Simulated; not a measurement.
## A low-energy model for CrSBr (Pmmn): bands, U and J

Wanted: the parameters of a Hubbard-Kanamori model for CrSBr (Pmmn).

Method: non-magnetic LDA, then constrained RPA, plane waves, PAW.

### Step 1. Starting point

The structure is orthorhombic, space group Pmmn (No. 59). Conventional cell: a = 3.540 Å, b = 4.755 Å, c = 8.394 Å, α = 90.00°, β = 90.00°, γ = 90.00°. Cr has 4 S at 2.39 to 2.42 Å and 2 Br at 2.51 Å nearest. Nearest to S lie 4 Cr at 2.39 to 2.42 Å. Nearest to Br lie 2 Cr at 2.51 Å. Farther neighbours and most contacts between anions are not listed.

The cell and positions are those that the Materials Project relaxed with its own functionals (PBE, PBE+U or r2SCAN), kept fixed. The program's search for lower electronic states was switched off, so nothing shows that the state found is the lowest. The default PAW set here is soft_2. Its files were made with PBE.

### Step 2. LDA bands and orbital weights

This step: DFT, LDA, plane waves, PAW.

input.yaml

```yaml
crystal:
  lattice:
    - [0.0, -2.50348055, -2.50348055]
    - [-4.75547185, 0.0, 0.0]
    - [0.0, 5.93548427, -5.93548427]
  atoms:
    - { symbol: Cr, position: [0.5, 0.0, 0.8787434] }
    - { symbol: Cr, position: [0.0, 0.5, 0.1212566] }
    - { symbol: S, position: [0.5, 0.5, 0.92950143] }
    - { symbol: S, position: [0.0, 0.0, 0.07049857] }
    - { symbol: Br, position: [0.0, 0.0, 0.66595786] }
    - { symbol: Br, position: [0.5, 0.5, 0.33404214] }
kpoints:
  mp_grid: { grid: [6, 8, 4] }
  band_path:
    path:
      - [[0.0, 0.0, 0.0], [0.5, 0.0, 0.0], [0.5, 0.5, 0.0], [0.0, 0.5, 0.0], [0.0, 0.0, 0.0], [0.0, 0.0, 0.5], [0.5, 0.0, 0.5], [0.5, 0.5, 0.5], [0.0, 0.5, 0.5], [0.0, 0.0, 0.5]]
      - [[0.5, 0.0, 0.0], [0.5, 0.0, 0.5]]
      - [[0.0, 0.5, 0.0], [0.0, 0.5, 0.5]]
      - [[0.5, 0.5, 0.0], [0.5, 0.5, 0.5]]
    npoints: 10
hamiltonian:
  xc: lda
scf:
  occupations: { method: gaussian, width: 0.08 }
  n_extra_bands: 24
  max_iter: 150
  lower_state_search: "off"
output:
  eigenvalues: true
  fatbands: true
  write_density: true
  write_potential: true
  elf: true
  volumetric_format: npy
```

Command:

```
> dft run input.yaml --threads 8 --pin off --max-ram 14745MiB --backend cpu --events-out ev --progress --plain --runs-dir out
```

Numbers of over 12 decimals in the logs are rounded to 6 here.

Output:

```text
scf.n_extra_bands = 24 over 27 filled bands (N_el = 54.0): the run solves 51 bands
Engine: dft, aarch64-unknown-linux-gnu
Pseudopotentials: kind: paw
Pseudopotential: Cr, paw, valence charge 14, recommended cutoff 420 eV (normal), Cr.paw
Pseudopotential: S, paw, valence charge 6, recommended cutoff 420 eV (normal), S.paw
Pseudopotential: Br, paw, valence charge 7, recommended cutoff 420 eV (normal), Br.paw
Functional definition: SPW92
  exchange = slater_x
  correlation = pw_c
Crystal: 6 atoms, lattice volume = 141.327 Å³
Basis set: ecut = 420 eV, 2721 PW (Γ)
Bands: 51, of which v1, the nominal top of the filled ones, is band 27 counted from 1 (26 counted from 0)
Symmetry: 8 space group operations
Space group: Pmmn (ITA 59), of the structure as read, at distance tolerance 5.2e-5 Å
k-points: 60 of 192
Non-local potential: Cr, projectors of the file, l = 0: 3, l = 1: 2, l = 2: 3, l = 3: 1
Non-local potential: S, projectors of the file, l = 0: 2, l = 1: 2, l = 2: 2
Non-local potential: Br, projectors of the file, l = 0: 2, l = 1: 2, l = 2: 2
PAW form: soft (Blöchl's): semilocal exchange-correlation on the pseudo side does not see the compensation charge
PAW frozen core: Cr, regenerated for the run's functional, and the local potential with it (the file was generated under x = pbe(κ = 0.804, μ = 0.219515), c = pbe(β = 0.066725))
PAW frozen core: S, regenerated for the run's functional, and the local potential with it (the file was generated under x = pbe(κ = 0.804, μ = 0.219515), c = pbe(β = 0.066725))
PAW frozen core: Br, regenerated for the run's functional, and the local potential with it (the file was generated under x = pbe(κ = 0.804, μ = 0.219515), c = pbe(β = 0.066725))
PAW one-centre angular grid: Cr, 590 points (default); XC on 64 Gauss nodes
PAW one-centre angular grid: S, 110 points (default); XC on 64 Gauss nodes
PAW one-centre angular grid: Br, 110 points (default); XC on 64 Gauss nodes
Initial density: superposition of atomic densities (neutral atoms: chi_scale 0, normalization atom), corrected by the library's trained network
Initial wavefunctions: pseudopotential atomic-orbital guess
Functional: x = slater, c = lda
SCF iter   1: F=—  HF=-13774.310346 eV  |F-HF|=—  |Δ(HF+E_count)|=         —  Δρ=7.11e-3  dr2=5.40e-2  ethr=1.77e-3  ⟨swp⟩=6.3  Hψ=14255  notcnv=0  defer=503
preconditioner: auto → LDOS  [metal: Δε(μ)=0.001 eV  Ē_g=11.933 eV  σ=0.080 eV  W_gap=0.01  n_scr=30 (ndim 8)  ℏωp=19.3 eV  f_vac=0.126  D(μ)=20.22/eV (n_scr^D=310)  β→1.0]
SCF iter   2: F=—  HF=-13774.312717 eV  |F-HF|=—  |Δ(HF+E_count)|=   2.37e-3  Δρ=8.28e-3  dr2=4.24e-2  ethr=1.00e-4  ⟨swp⟩=2.6  Hψ=5291  notcnv=0  defer=757
SCF iter   3: F=—  HF=-13774.306890 eV  |F-HF|=—  |Δ(HF+E_count)|=   5.83e-3  Δρ=6.05e-3  dr2=2.12e-2  ethr=7.86e-5  ⟨swp⟩=2.9  Hψ=3881  notcnv=0  defer=757
SCF iter   4: F=—  HF=-13774.301762 eV  |F-HF|=—  |Δ(HF+E_count)|=   5.13e-3  Δρ=1.47e-3  dr2=2.71e-3  ethr=3.92e-5  ⟨swp⟩=1.0  Hψ=2040  notcnv=0  defer=757
SCF iter   5: F=—  HF=-13774.301445 eV  |F-HF|=—  |Δ(HF+E_count)|=   3.17e-4  Δρ=1.40e-3  dr2=1.73e-3  ethr=5.01e-6  ⟨swp⟩=2.4  Hψ=3407  notcnv=0  defer=757
SCF iter   6: F=—  HF=-13774.301175 eV  |F-HF|=—  |Δ(HF+E_count)|=   2.70e-4  Δρ=4.56e-4  dr2=4.39e-4  ethr=3.21e-6  ⟨swp⟩=1.0  Hψ=2040  notcnv=0  defer=757
SCF iter   7: F=—  HF=-13774.301129 eV  |F-HF|=—  |Δ(HF+E_count)|=   4.65e-5  Δρ=1.90e-4  dr2=7.32e-5  ethr=8.12e-7  ⟨swp⟩=1.1  Hψ=2048  notcnv=0  defer=757
SCF iter   8: F=—  HF=-13774.301112 eV  |F-HF|=—  |Δ(HF+E_count)|=   1.66e-5  Δρ=3.70e-5  dr2=2.23e-6  ethr=1.36e-7  ⟨swp⟩=2.1  Hψ=2418  notcnv=0  defer=757
SCF iter   9: F=—  HF=-13774.301112 eV  |F-HF|=—  |Δ(HF+E_count)|=   2.42e-7  Δρ=1.98e-5  dr2=6.80e-7  ethr=4.13e-9  ⟨swp⟩=2.0  Hψ=2801  notcnv=0  defer=757
SCF iter  10: F=-13774.301112 eV  HF=-13774.301112 eV  |F-HF|=4.09e-8  |Δ(HF+E_count)|=   7.22e-8  Δρ=5.52e-6  dr2=4.80e-8  ethr=1.85e-10  ⟨swp⟩=10.1  Hψ=15434  notcnv=0
SCF 1 converged in 10 iterations: F = -13774.301112 eV  dr2 = 4.80e-8
  greatest PAW one-centre occupation: 1.000 electrons in one spin orbital (limit 2), on the Cr atom at site 1 (counted from 0), in its partial waves of l = 0
NSCF: frozen V_eff on 124 k-points
SCF converged after 10 iterations
Free energy (F): -13774.301112 eV
Harris-Foulkes:  -13774.301112 eV  (|F-HF|=4.09e-8)
Internal energy: -13774.235876 eV  (E = F + TS)
E sigma→0 (E₀):  -13774.268494 eV
Entropy (-TS):   -0.065236 eV (-10.873 meV/atom)
Fermi energy:    5.721655 eV
--- Per-component energies (eV) ---
  E_band       = -693.766776
  E_kinetic    = 1159.443490
  E_local      = -6838.268122  (includes V_loc(G=0)·N_el)
  E_nonlocal   = 369.938372
  E_hartree    = 2931.254937
  E_xc         = -986.344876
  E_vxc        = -733.284764  (∫ρ·V_xc dr)
  E_paw        = -7740.459502  (= ΣΔE_a)
  E_vpaw       = -514.101586  (= ΣTr[D̂ρ^β])
  E_aug_tail   = 0.000708  (compensation charges beyond the density's cutoff)
  E_ewald      = -2671.250551
  E_core_change = 1.449667  (= ΣΔE_core)
  E_smearing   = -0.065236  (= −TS)
  E_closure    = 0.000000  (closes the sum)
  Σ components = -13774.301112   (vs F -13774.301112, Δ=0.00e0)
--- Band table (eV; the first three rows and the last of 60) ---
  k-point 0: bands = [... 23 lower, 4.6240, 4.9810, 5.1741, 5.1773, 5.6124, 5.9952, 6.1983, 6.4351, ... 20 higher]
  k-point 1: bands = [... 23 lower, 4.5838, 4.9810, 5.1672, 5.2005, 5.6123, 5.9258, 6.2768, 6.4382, ... 20 higher]
  k-point 2: bands = [... 23 lower, 4.5568, 4.9811, 5.1869, 5.1948, 5.6122, 5.8798, 6.3321, 6.4425, ... 20 higher]
  k-point 59: bands = [... 23 lower, 3.3073, 5.4845, 5.4845, 5.7706, 5.7706, 5.8868, 5.8868, 7.6753, ... 20 higher]
```

Run time: 8.7 s. Hardware: 8 threads of Arm Neoverse V1, shared host; peak memory 0.93 GiB.

In the SCF lines HF is the Harris–Foulkes energy and dr2 the Hartree energy of the density residual, in eV; the loop may stop once dr2 is under the threshold and the program's other checks hold. Hψ counts applications of the Hamiltonian.

Electronic bands along the path, in eV, zero at the Fermi level:

```csv
point,band 23,band 24,band 25,band 26,band 27,band 28,band 29,band 30
Γ,-1.11,-1.10,-0.74,-0.55,-0.54,-0.11,0.27,0.48
halfway,-2.29,-1.97,-0.19,-0.12,-0.04,0.06,0.07,0.28
X,-2.45,-2.45,-0.24,-0.24,-0.02,-0.02,0.05,0.05
halfway,-2.37,-2.37,-0.51,-0.51,0.04,0.04,0.11,0.11
S,-2.54,-2.54,-0.22,-0.22,0.06,0.06,0.21,0.21
halfway,-2.43,-2.43,-0.18,-0.18,0.08,0.08,0.22,0.22
Y,-2.23,-2.23,-0.56,-0.56,0.06,0.06,0.34,0.34
halfway,-1.86,-1.76,-0.51,-0.42,-0.17,-0.03,0.04,0.21
Γ,-1.11,-1.10,-0.74,-0.55,-0.54,-0.11,0.27,0.48
halfway,-1.14,-1.14,-0.74,-0.55,-0.52,-0.11,0.20,0.56
Z,-1.18,-1.16,-0.74,-0.53,-0.53,-0.11,0.16,0.61
halfway,-2.29,-1.99,-0.23,-0.11,-0.09,0.00,0.20,0.33
U,-2.46,-2.46,-0.22,-0.22,-0.02,-0.02,0.04,0.04
halfway,-2.27,-2.27,-0.52,-0.52,0.02,0.02,0.10,0.10
R,-2.41,-2.41,-0.24,-0.24,0.05,0.05,0.17,0.17
halfway,-2.27,-2.27,-0.23,-0.23,0.16,0.16,0.29,0.29
T,-1.68,-1.68,-0.59,-0.59,0.05,0.05,0.27,0.27
halfway,-1.80,-1.77,-0.51,-0.38,-0.19,-0.02,0.04,0.13
Z,-1.18,-1.16,-0.74,-0.53,-0.53,-0.11,0.16,0.61
jump to X,-2.45,-2.45,-0.24,-0.24,-0.02,-0.02,0.05,0.05
halfway,-2.45,-2.45,-0.23,-0.23,-0.02,-0.02,0.05,0.05
U,-2.46,-2.46,-0.22,-0.22,-0.02,-0.02,0.04,0.04
jump to Y,-2.23,-2.23,-0.56,-0.56,0.06,0.06,0.34,0.34
halfway,-1.92,-1.92,-0.57,-0.57,0.06,0.06,0.31,0.31
T,-1.68,-1.68,-0.59,-0.59,0.05,0.05,0.27,0.27
jump to S,-2.54,-2.54,-0.22,-0.22,0.06,0.06,0.21,0.21
```

Of the projections kept (Cr 3d, S 3p, Br 4p), the largest for each band there; the rest of the weight can lie on other orbitals:

```csv
point,band 23,band 24,band 25,band 26,band 27,band 28,band 29,band 30
Γ,S 3p 0.83,S 3p 0.49,Cr 3d 0.99,Cr 3d 0.72,Cr 3d 0.96,Cr 3d 1.00,Cr 3d 0.80,Cr 3d 0.72
X,Br 4p 0.80,Br 4p 0.80,Cr 3d 0.82,Cr 3d 0.82,Cr 3d 0.95,Cr 3d 0.95,Cr 3d 0.81,Cr 3d 0.81
S,Br 4p 0.74,Br 4p 0.74,Cr 3d 0.92,Cr 3d 0.92,Cr 3d 0.96,Cr 3d 0.96,Cr 3d 0.78,Cr 3d 0.78
Y,Br 4p 0.49,Br 4p 0.49,Cr 3d 0.87,Cr 3d 0.87,Cr 3d 0.87,Cr 3d 0.87,Cr 3d 0.77,Cr 3d 0.77
Γ,S 3p 0.83,S 3p 0.49,Cr 3d 0.99,Cr 3d 0.72,Cr 3d 0.96,Cr 3d 1.00,Cr 3d 0.80,Cr 3d 0.72
Z,S 3p 0.49,S 3p 0.88,Cr 3d 0.99,Cr 3d 0.96,Cr 3d 0.74,Cr 3d 1.00,Cr 3d 0.85,Cr 3d 0.69
```

Electrostatic potential energy in the ac plane at fractional y = 0.000, with atoms of Cr and S and Br within 0.2 Å of it. With pseudopotentials it is smooth inside the atoms' cores, unlike the true potential.

Ten even steps from '_' (-58 eV) to '@' (11 eV), each cell a mean:
```
####%%%%##**++++++**%%%%%%##
@@@@@@%%**==------==**%%@@@@
@@@@@@##++----------++%%@@@@
@@@@@@%%++----------**%%@@@@
%%%%%%%%##**====++**%%%%%%%%
==++##%%%%%%%%##%%%%%%%%**++
____::**%%@@@@@@@@@@%%++::__
______++%%@@@@@@@@@@%%--____
____..++%%@@@@@@@@@@%%==____
..::++%%@@@@@@@@@@@@@@##==::
##%%%%@@@@@@@@@@@@@@@@@@%%##
@@@@@@@@@@@@@@@@@@@@@@@@@@@@
@@@@@@@@@@@@@@@@@@@@@@@@@@@@
@@@@@@@@@@@@@@@@@@@@@@@@@@@@
@@@@@@@@@@@@@@@@@@@@@@@@@@@@
@@@@@@@@@@@@@@@@@@@@@@@@@@@@
@@@@@@@@@@@@@@@@@@@@@@@@@@@@
@@@@@@@@@@@@@@@@@@@@@@@@@@@@
@@@@@@@@@@@@@@@@@@@@@@@@@@@@
####%%@@@@@@@@@@@@@@@@@@%%##
--==++%%@@@@@@@@@@@@@@##++--
==----**%%@@@@@@@@@@%%++--==
==----**%%@@@@@@@@@@%%++--==
--==++##%%%%%%%%%%%%%%##++--
```
Columns run along a (3.5 Å; values clipped at the 3rd and 97th percentile), rows up along c (8.4 Å). Atoms in or near the plane, at fractional coordinates: Cr at (0.50, 0.88), S at (0.00, 0.07), Br at (0.00, 0.67).

Valence density in the ac plane at fractional y = 0.000, with atoms of Cr and S and Br within 0.2 Å of it. It is the smooth field of the valence electrons, not physical close to the nuclei.

Ten steps, logarithmic in the rise over the least value, from '_' (0 e/Å³) to '@' (20 e/Å³), each cell a mean:
```
------::::--==++==--::::----
::::::::==**%%%%##++--::::::
......::++##@@@@@@##==::....
......::==**%%@@%%**--......
::::::::::--++++++--::::::::
------::::::::::::::::------
----==--::..........::--==--
..::----::....__....------::
::--==--::..______..::------
==----::..________..::------
--::::..____________....::::
......__________________....
____________________________
____________________________
____________________________
____________________________
____________________________
____________________________
......__________________....
--::::..____________....::::
------::....______....::----
::------::..____....::------
::--==--::..........::--==--
--==----::::......::::--====
```
Columns run along a (3.5 Å), rows up along c (8.4 Å). Atoms in or near the plane, at fractional coordinates: Cr at (0.50, 0.88), S at (0.00, 0.07), Br at (0.00, 0.67).

[end of part 1 of 2]

[Paths, hosts, dates, memory and timing lines, banners, echoed tables and standing remarks are left out of the program output.]

[Logs are printed without paths, hosts, clocks, repeated set-up lines and the standing remarks that a program may print on its own settings, such as how far it seeks lower states.]

[Runs of the session that timed out or met a known fault of the program may be left out.]

[Hosts, paths, dates, database ids (printed as entryN), source tags and the programs' standing remarks are cut or masked in the printed files.]
